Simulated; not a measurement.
# GeP (F-43m): phonons and vibrational spectra

Wanted: phonon frequencies of GeP (F-43m) and what follows from them.

Program: an electronic-structure code. Level of theory: DFT PBEsol, scalar-relativistic, plane waves, PAW; PAW set soft_1. Results are calculated unless marked as measured.

This is a report of a sequence of runs, with most program output left out.

### Step 1. The structure

It takes space group F-43m (No. 216, cubic). The conventional cell has a = 5.725 Å, b = 5.725 Å, c = 5.725 Å, α = 90.00°, β = 90.00°, γ = 90.00°. Nearest to Ge lie 4 P at 2.48 Å. P has 4 Ge at 2.48 Å nearest. Farther neighbours are not listed.

### Step 2. Bringing the structure to rest

The cell and atoms are relaxed, since residual forces and stress would shift the frequencies.

input.yaml reads:

```yaml
crystal:
  lattice:
    - [0.0, 2.862687, 2.862687]
    - [2.862687, 0.0, 2.862687]
    - [2.862687, 2.862687, 0.0]
  atoms:
    - { symbol: Ge, position: [0.0, 0.0, 0.0] }
    - { symbol: P, position: [0.75, 0.75, 0.75] }
kpoints:
  mp_grid: { grid: [12, 12, 12] }
hamiltonian:
  xc: pbesol
  pseudopotentials: { kind: paw, paw: { folder: soft_1 }, xc_functional: pbe }
scf:
  occupations: { method: gaussian, width: 0.1 }
output:
  forces: true
  stress: true
  eigenvalues: true
  write_density: true
  write_potential: true
  elf: true
  volumetric_format: npy
relax:
  adjacent_minimum: "off"
  f_tol: 0.005
  max_steps: 80
  cell: { stress_tol: 0.05 }
```

Run with:

```sh
$ dft run input.yaml --threads 4 --pin off --max-ram 10240MiB --backend cpu --events-out ev --progress --plain --runs-dir out
```

Wall time 5.3 s (4 threads of Arm Neoverse V2, shared host); peak memory 0.39 GiB; 20 s of CPU time.

The steps of the relaxation:

```csv
step,energy less that of the first step (eV),largest force component (eV/Å),pressure (GPa),volume (Å³)
1,0.0000,0.0000,-2.49,46.92
2,-0.0178,0.0000,-1.19,45.39
3,-0.0229,0.0000,0.01,44.07
4*,-0.0226,0.0000,0.01,44.07
```

Relaxation steps marked * repeat the geometry before them on a plane-wave basis chosen anew for their cell, so energy and pressure can jump there.

The run keeps the 24 symmetry operations that it works with, so distortions that break them were not tested.

```csv
"conventional cell, symmetrised",before,after,change
a (Å),5.725,5.607,-2.1 %
b (Å),5.725,5.607,-2.1 %
c (Å),5.725,5.607,-2.1 %
volume (Å³/atom),23.46,22.03,-6.1 %
```

Final coordinates:

```cif
data_structure
_symmetry_space_group_name_H-M 'P 1'
_symmetry_Int_Tables_number 1
_cell_length_a 3.9647
_cell_length_b 3.9647
_cell_length_c 3.9647
_cell_angle_alpha 60.000
_cell_angle_beta 60.000
_cell_angle_gamma 60.000
_cell_volume 44.07
loop_
_atom_site_label
_atom_site_type_symbol
_atom_site_fract_x
_atom_site_fract_y
_atom_site_fract_z
_atom_site_occupancy
Ge1 Ge 0.00000 0.00000 0.00000 1
P2 P 0.75000 0.75000 0.75000 1
```

Numbers from this step:

- pressure: 0.01259 GPa
- volume per atom: 22.03 Å³
- gap on the k-mesh: 0 eV

ELF in the ac plane of a cell with a along [110], b along [-110] and c along [001] of the cube at fractional y = 0.000, with atoms of Ge and P within 0.2 Å of it. It is the smooth field of the valence electrons, not physical close to the nuclei.

Ten even steps from '0' (0.03) to '9' (0.85), each cell a mean:
```
2344222344223442223442
3443100244434431002444
4431000124444310001244
3210000012232100000122
1000000000010000000000
0000000000000000000000
0000111100000001111000
0012455310000124553100
0136788741001367887410
0258766863102587668631
1378401785213784017852
4589502896445895028964
4579957986545799579865
2468888875324688888753
4256655653242566556532
```
Columns run along a (7.9 Å), rows up along c (5.6 Å), edges of the conventional cell, whose origin can differ from the input's. Atoms in or near the plane, at fractional coordinates: Ge at (0.50, 0.00), Ge at (0.00, 0.00), P at (0.75, 0.25), P at (0.25, 0.25).

Electrostatic potential energy in the ac plane of a cell with a along [110], b along [-110] and c along [001] of the cube at fractional y = 0.000, with atoms of Ge and P within 0.2 Å of it. With pseudopotentials it is smooth inside the atoms' cores, unlike the true potential.

Values in eV, 8 rows by 16 columns, each cell a mean:
```
-14 -11   5  10  10   8  -5 -14 -14 -11   5  10  10   8  -5 -14
  2   6   9  11  11  10   7   3   2   6   9  11  11  10   7   3
 10  11  11  11  11  11  11  10  10  11  11  11  11  11  11  10
 11  11  11  10  10  10  11  11  11  11  11  10  10  10  11  11
 11  10   7  -2  -4   4   9  11  11  10   7  -2  -4   4   9  11
 10   8  -8 -38 -40 -20   5   9  10   8  -8 -38 -40 -20   5   9
 -4   2  -5 -32 -35 -14   2  -2  -4   2  -5 -32 -35 -14   2  -2
-13 -13   3   4   3   4  -8 -14 -13 -13   3   4   3   4  -8 -14
```
Columns run along a (7.9 Å; values clipped at the 3rd and 97th percentile), rows up along c (5.6 Å), edges of the conventional cell, whose origin can differ from the input's. Atoms in or near the plane, at fractional coordinates: Ge at (0.50, 0.00), Ge at (0.00, 0.00), P at (0.75, 0.25), P at (0.25, 0.25).

Valence density in the ac plane of a cell with a along [110], b along [-110] and c along [001] of the cube at fractional y = 0.000, with atoms of Ge and P within 0.2 Å of it. It is the smooth field of the valence electrons, not physical close to the nuclei.

Ten steps, logarithmic in the rise over the least value, from '_' (0 e/Å³) to '@' (34 e/Å³), each cell a mean:
```
%%++::__________..--##%%++::__________..--##
==::..____________..--==::..____________..--
....________________......________________..
____________________________________________
____________________________________________
____________________________________________
____________________________________________
____________________________________________
________........______________........______
______..::::::....__________..::::::....____
____..::......::..________..::......::..____
__....::::__..::......__....::::__..::......
::....::::::::::....::::....::::::::::....::
**==::............::++**==::............::++
@@**::....____....==%%@@**::....____....==%%
```
Columns run along a (7.9 Å), rows up along c (5.6 Å), edges of the conventional cell, whose origin can differ from the input's. Atoms in or near the plane, at fractional coordinates: Ge at (0.50, 0.00), Ge at (0.00, 0.00), P at (0.75, 0.25), P at (0.25, 0.25).

In this step the volume went from 23.46 to 22.03 Å³/atom.

### Step 3. Relaxing to small forces for the phonons

Phonons need a cell at rest on their own settings, so the relaxation is repeated with tight tolerances on forces and stress, using the mesh and the filling of the phonon run that follows.

input.yaml, the sections that differ from step 2:

```yaml
crystal:
  lattice:
    - [0.0, 2.8034753659, 2.8034753659]
    - [2.8034753659, 0.0, 2.8034753659]
    - [2.8034753659, 2.8034753659, 0.0]
  atoms:
    - { symbol: Ge, position: [0.0, 0.0, 0.0] }
    - { symbol: P, position: [0.75, 0.75, 0.75] }
scf:
  occupations: { method: methfessel_paxton, width: 0.2 }
output:
  forces: true
  stress: true
  eigenvalues: true
relax:
  adjacent_minimum: "off"
  f_tol: 0.001
  max_steps: 60
  cell: { stress_tol: 0.01 }
# kpoints, hamiltonian: as in step 2
```

The job ended after 4.5 s (4 threads; peak memory 0.38 GiB).

Little changed from the start: no atom moved by 0.005 Å and no cell edge by 0.1 %.

This step gave:

| Quantity | Value |
| --- | --- |
| pressure | -3.42e-5 GPa |
| volume per atom | 22.05 Å³ |

The forces vanish by symmetry and the pressure is 0.000 GPa, within the tolerances set. The cell now holds 22.05 Å³/atom.

### Step 4. Modes at Γ

The zone centre comes first: it holds the modes that light can see, as far as symmetry allows. No field response is asked, since the mesh shows no gap.

input.yaml, the sections that differ from step 3:

```yaml
crystal:
  lattice:
    - [0.0, 2.8042819931, 2.8042819931]
    - [2.8042819931, 0.0, 2.8042819931]
    - [2.8042819931, 2.8042819931, 0.0]
  atoms:
    - { symbol: Ge, position: [0.0, 0.0, 0.0] }
    - { symbol: P, position: [0.75, 0.75, 0.75] }
output:
  eigenvalues: true
phonons:
  method: dfpt
# kpoints, hamiltonian, scf: as in step 3
# relax: removed
```

It took 8.2 s on 4 threads; peak memory 0.59 GiB; 31 s of CPU time.

Numbers from this step:

```yaml
sum_rule_residual_before_enforcement: 1.13e-5 eV/Å²
point_group: -43m
highest_optical_mode_at_the_zone_centre_no_lo_to_term: 245.9 cm⁻¹
lowest_optical_zone_centre_mode: 245.9 cm⁻¹
```

Patterns of degenerate modes are one choice out of their space. The modes at Γ (shares of kinetic energy by element, %):

```csv
mode,frequency (cm⁻¹),symmetry,Ge %,P %
1,0.0,acoustic,70,30
2,0.0,acoustic,70,30
3,0.0,acoustic,70,30
4,245.9,T2,30,70
5,245.9,T2,30,70
6,245.9,T2,30,70
```

Displacements in mode 5 (245.9 cm⁻¹), the largest set to 1:
```
Ge1  0.00 -0.43  0.00
P2   0.00  1.00  0.00
```

Before it was imposed, the acoustic sum rule was missed by 1.1e-5 eV/Å². Small misses are needed for a sound result but don't prove that mesh and cutoff are converged. The lowest optical mode is real, 246 cm⁻¹.

### Step 5. Response at finite wavevector

Stability and thermal properties need the whole zone. Linear response on a 4×4×4 q mesh gives force constants as far as a supercell of that size would.

input.yaml: that of step 4 with these lines changed.

```diff
@@ -19 +19,8 @@
   method: dfpt
+  qmesh: [4, 4, 4]
+  temperatures: { t_max: 1000, t_step: 50 }
+  qpath:
+    path:
+      - [[0.0, 0.0, 0.0], [-0.5, -0.5, 0.0], [-0.375, -0.375, 0.25]]
+      - [[-0.375, 0.0, 0.375], [0.0, 0.0, 0.0], [0.0, 0.0, 0.5], [-0.5, -0.25, 0.25], [-0.5, -0.5, 0.0]]
+    npoints: 10
```

Wall time 3.3 min (4 threads); peak memory 2.5 GiB; 13 min of CPU time.

Numbers from this step:

```yaml
sum_rule_residual_before_enforcement: 1.18e-5 eV/Å²
lowest_frequency_on_the_path: -122.7 cm⁻¹
highest_frequency_on_the_path_or_at_a_solved_wavevector: 264.1 cm⁻¹
lowest_mode_on_the_q_mesh_acoustic_modes_at_gamma_apart: -121.1 cm⁻¹
```

Frequencies (cm⁻¹) solved at each irreducible wavevector; negative means imaginary. Frequencies by wavevector, by row:

```csv
q in reciprocal lattice units,star,mode 1,mode 2,mode 3,mode 4,mode 5,mode 6
0 0 0,1,0,0,0,245.9,245.9,245.9
0 0 0.25,8,-115.5,-39.9,-39.9,202.6,259.1,259.1
0 0 -0.5,4,-21.5,-21.5,122.2,128.1,262,262
0 0.25 0.25,6,-87.6,-62.9,-62.9,149.8,261.4,261.4
0 0.25 -0.5,24,-100.3,-55.6,79.5,141.7,190,234.1
0 0.25 -0.25,12,-121.1,-67,-45.9,162.1,186.3,251.1
0 -0.5 -0.5,3,46.7,46.7,132.3,159.3,232.5,232.5
0.25 -0.5 -0.25,6,-120.2,-83.4,69,146.3,163,187.6
```

Interpolated from a 4×4×4 q mesh. Phonon branches along the path, in cm⁻¹:

```csv
point,branch 1,branch 2,branch 3,branch 4,branch 5,branch 6
Γ,0,0,0,246,246,246
halfway,-88,-63,-63,150,261,261
X,47,47,132,159,232,232
halfway,-18,-7,135,140,202,228
U,-70,-68,-19,145,160,227
jump to K,-70,-68,-19,145,160,227
halfway,-108,-72,-35,200,218,256
Γ,0,0,0,246,246,246
halfway,-116,-40,-40,203,259,259
L,-22,-22,122,128,262,262
halfway,-95,-74,53,134,195,230
W,-120,-83,69,146,163,188
halfway,-63,-43,123,144,191,210
X,47,47,132,159,232,232
```

The phonon density of states has structure finer than the step of the table below, so its rows give means over 20 cm⁻¹, whole bins alone (the curve runs from -122 to 262 cm⁻¹). Peaks (cm⁻¹: height): -102.5: 0.0317, -62.5: 0.0345, 142.5: 0.0414, 257.5: 0.0470.

Tetrahedra on a 20×20×20 mesh, mean over bins of 5 cm-1. Interpolated from a 4×4×4 q mesh. Phonon density of states against wavenumber; means over each step:

wavenumber (cm⁻¹), phonon density of states (1/cm⁻¹/cell) and a bar:
```
     -100     0.0260 #########################
      -80     0.0236 ######################
      -60     0.0310 ##############################
      -40     0.0209 ###################
      -20     0.0077 #####
        0     0.0048 ##
       20     0.0045 ##
       40     0.0058 ###
       60     0.0076 #####
       80     0.0063 ####
      100     0.0037 #
      120     0.0027 
      140     0.0262 #########################
      160     0.0176 ################
      180     0.0165 ###############
      200     0.0174 ################
      220     0.0226 #####################
      240     0.0267 #########################
```

The partial phonon density of states has structure finer than the step of the table below, so its rows give means over 10 cm⁻¹, whole bins alone (the curve runs from -131 to 282 cm⁻¹). Peaks (cm⁻¹: height): Ge -99.9: 0.0126, -58.3: 0.0189, 144.0: 0.0298, 164.8: 0.0158, 255.6: 0.0150; P -99.9: 0.0175, -79.1: 0.0152, 27.3: 0.00786, 79.2: 0.00883, 99.9: 0.00624, 255.6: 0.0286.

Phonopy on the run's constants, 17x17x17 mesh, Gaussian sigma 2.9 cm-1. Interpolated from a 4×4×4 q mesh. Partial phonon density of states against wavenumber; means over each step; values in 1/cm⁻¹/cell:

```csv
wavenumber (cm⁻¹),Ge,P
-120,0.00110,0.00264
-110,0.00705,0.0121
-100,0.0117,0.0165
-90,0.00926,0.0113
-80,0.0118,0.0135
-70,0.0148,0.0130
-60,0.0186,0.0134
-50,0.0156,0.0119
-40,0.0134,0.0109
-30,0.00738,0.00519
-20,0.00390,0.00328
-10,0.00207,0.00172
0,6.4e-4,4.2e-4
10,8.3e-4,8.2e-4
20,0.00197,0.00435
30,0.00215,0.00538
40,0.00152,0.00279
50,0.00125,0.00561
60,0.00146,0.00780
70,8.6e-4,0.00635
80,0.00112,0.00675
90,2.8e-4,0.00189
100,6.4e-4,0.00507
110,2.4e-4,0.00239
120,3.6e-4,0.00148
130,0.00740,0.00174
140,0.0253,0.00495
150,0.0202,0.00534
160,0.0129,0.00368
170,0.0129,0.00459
180,0.0108,0.00575
190,0.00954,0.00643
200,0.00941,0.00783
210,0.00915,0.00935
220,0.00994,0.0121
230,0.0106,0.0153
240,0.0101,0.0158
250,0.0117,0.0211
260,0.00953,0.0184
270,5.1e-4,9.8e-4
```

Second derivatives of the energy by pair, one row for each kind of neighbour of each atom listed. Each entry sums the pair over the periodic images of the supercell that the q mesh stands for, and in a polar crystal it holds the long-range dipole part too. Force constants by pair, by row:

```csv
atom,neighbour,distance (Å),third of the trace (eV/Å²),along the pair's line (eV/Å²)
Ge1,itself,0,5.117,–
Ge1,P,2.429,-1.572,-3.353
Ge1,Ge,3.966,0.0488,0.1089
Ge1,P,4.65,0.1011,0.1256
Ge1,Ge,5.609,-0.0174,-0.0038
Ge1,P,6.112,-0.0342,-0.2208
Ge1,Ge,6.869,-0.0191,-0.0283
Ge1,P,7.286,-0.0268,0.0134
Ge1,P,7.286,0.0183,1.00e-4
P2,itself,0,2.316,–
P2,Ge,2.429,-1.572,-3.353
P2,P,3.966,0.2157,0.6628
P2,Ge,4.65,0.1011,0.1256
P2,P,5.609,-0.0012,0.0135
P2,Ge,6.112,-0.0342,-0.2208
P2,P,6.869,-0.0677,-0.0458
P2,Ge,7.286,-0.0268,0.0134
P2,Ge,7.286,0.0183,1.00e-4
```

Symmetry leaves 8 wavevectors to solve. The lowest mode among them, the acoustic zeros apart, lies at q = (0, 0.25, -0.25) and is imaginary, 121.1i cm⁻¹, so the energy falls along it.

### Step 6. Another isotope

An isotope changes the mass and not the force constants, so no new electronic calculation is needed; the shifts show which modes move this element.

The same force constants with the mass of Ge changed from 72.630 to 75.921 u (phonopy, no LO-TO term). Both lists are sorted by frequency; levels can cross, so a row need not hold one and the same mode. Modes under 3 cm⁻¹ are left out. Isotope shifts, by row:

```csv
q,rank,natural mass (cm⁻¹),changed mass (cm⁻¹)
0 0 0,4,245.9,244.3
0 0 0,5,245.9,244.3
0 0 0,6,245.9,244.3
0 0 0.25,1,-115.5,-114.5
0 0 0.25,2,-39.85,-39.25
0 0 0.25,3,-39.85,-39.25
0 0 0.25,4,202.6,199.9
0 0 0.25,5,259.1,257.3
0 0 0.25,6,259.1,257.3
0 0 -0.5,1,-21.48,-21.15
0 0 -0.5,2,-21.48,-21.15
0 0 -0.5,3,122.2,122.2
0 0 -0.5,4,128.1,125.3
0 0 -0.5,5,262,260.3
0 0 -0.5,6,262,260.3
0 0.25 0.25,1,-87.64,-87.26
0 0.25 0.25,2,-62.88,-62
0 0.25 0.25,3,-62.88,-62
0 0.25 0.25,4,149.8,147.1
0 0.25 0.25,5,261.4,259.3
0 0.25 0.25,6,261.4,259.3
```

A mode of this element alone would shift by -2.19 %. The highest zone-centre frequency without the field goes from 245.9 to 244.3 cm⁻¹ (-0.7 %). The product of the frequency ratios over all optical modes at Γ is 0.981; the product rule, (m/m′)^(3k/2) (M′/M)^(3/2) with k = 1 such atoms and M the mass of the cell, gives 0.981.

### Step 7. Summary of results

```json
{
  "space group after relaxation (within 0.01 Å)": "F-43m",
  "volume per atom": "22.1 Å³",
  "electronic character": "no gap on this mesh",
  "highest optical mode at the zone centre (no LO-TO term)": "246 cm⁻¹",
  "lowest optical zone-centre mode": "246 cm⁻¹",
  "lowest mode on the q mesh (acoustic modes at Γ apart)": "-121 cm⁻¹",
  "highest frequency on the path or at a solved wavevector": "264 cm⁻¹",
  "imaginary modes on the 4×4×4 q mesh": "yes"
}
```

Modes are clearly imaginary (beyond 10i cm⁻¹) at 6 of the 8 irreducible wavevectors, most at q = (0, 0.25, -0.25) (121.1i cm⁻¹), so this structure is not a minimum of the energy. The optical modes at Γ form one degenerate level at 246 cm⁻¹. The highest mode in this list at Γ, 245.9 cm⁻¹, is mostly motion of P (70 % of the kinetic energy). Where the functional closes the gap at Γ, the partly filled states at that one point of a Γ-centred mesh soften the zone-centre modes by up to a few per cent. With no gap, or one that is small against the smearing, the frequencies hang on the k mesh and the smearing, most of all near Kohn anomalies. The phonon runs are without spin polarisation, although the cell has an odd electron count. The PAW files were made for PBE and serve the other functionals too. These are harmonic frequencies at zero temperature: anharmonic shifts, linewidths and thermal expansion are left out.

[Logs are printed without paths, hosts, clocks, repeated set-up lines and the standing remarks that a program may print on its own settings, such as how far it seeks lower states.]

[Hosts, paths, dates, database ids (printed as entryN), source tags and the programs' standing remarks are cut or masked in the printed files.]
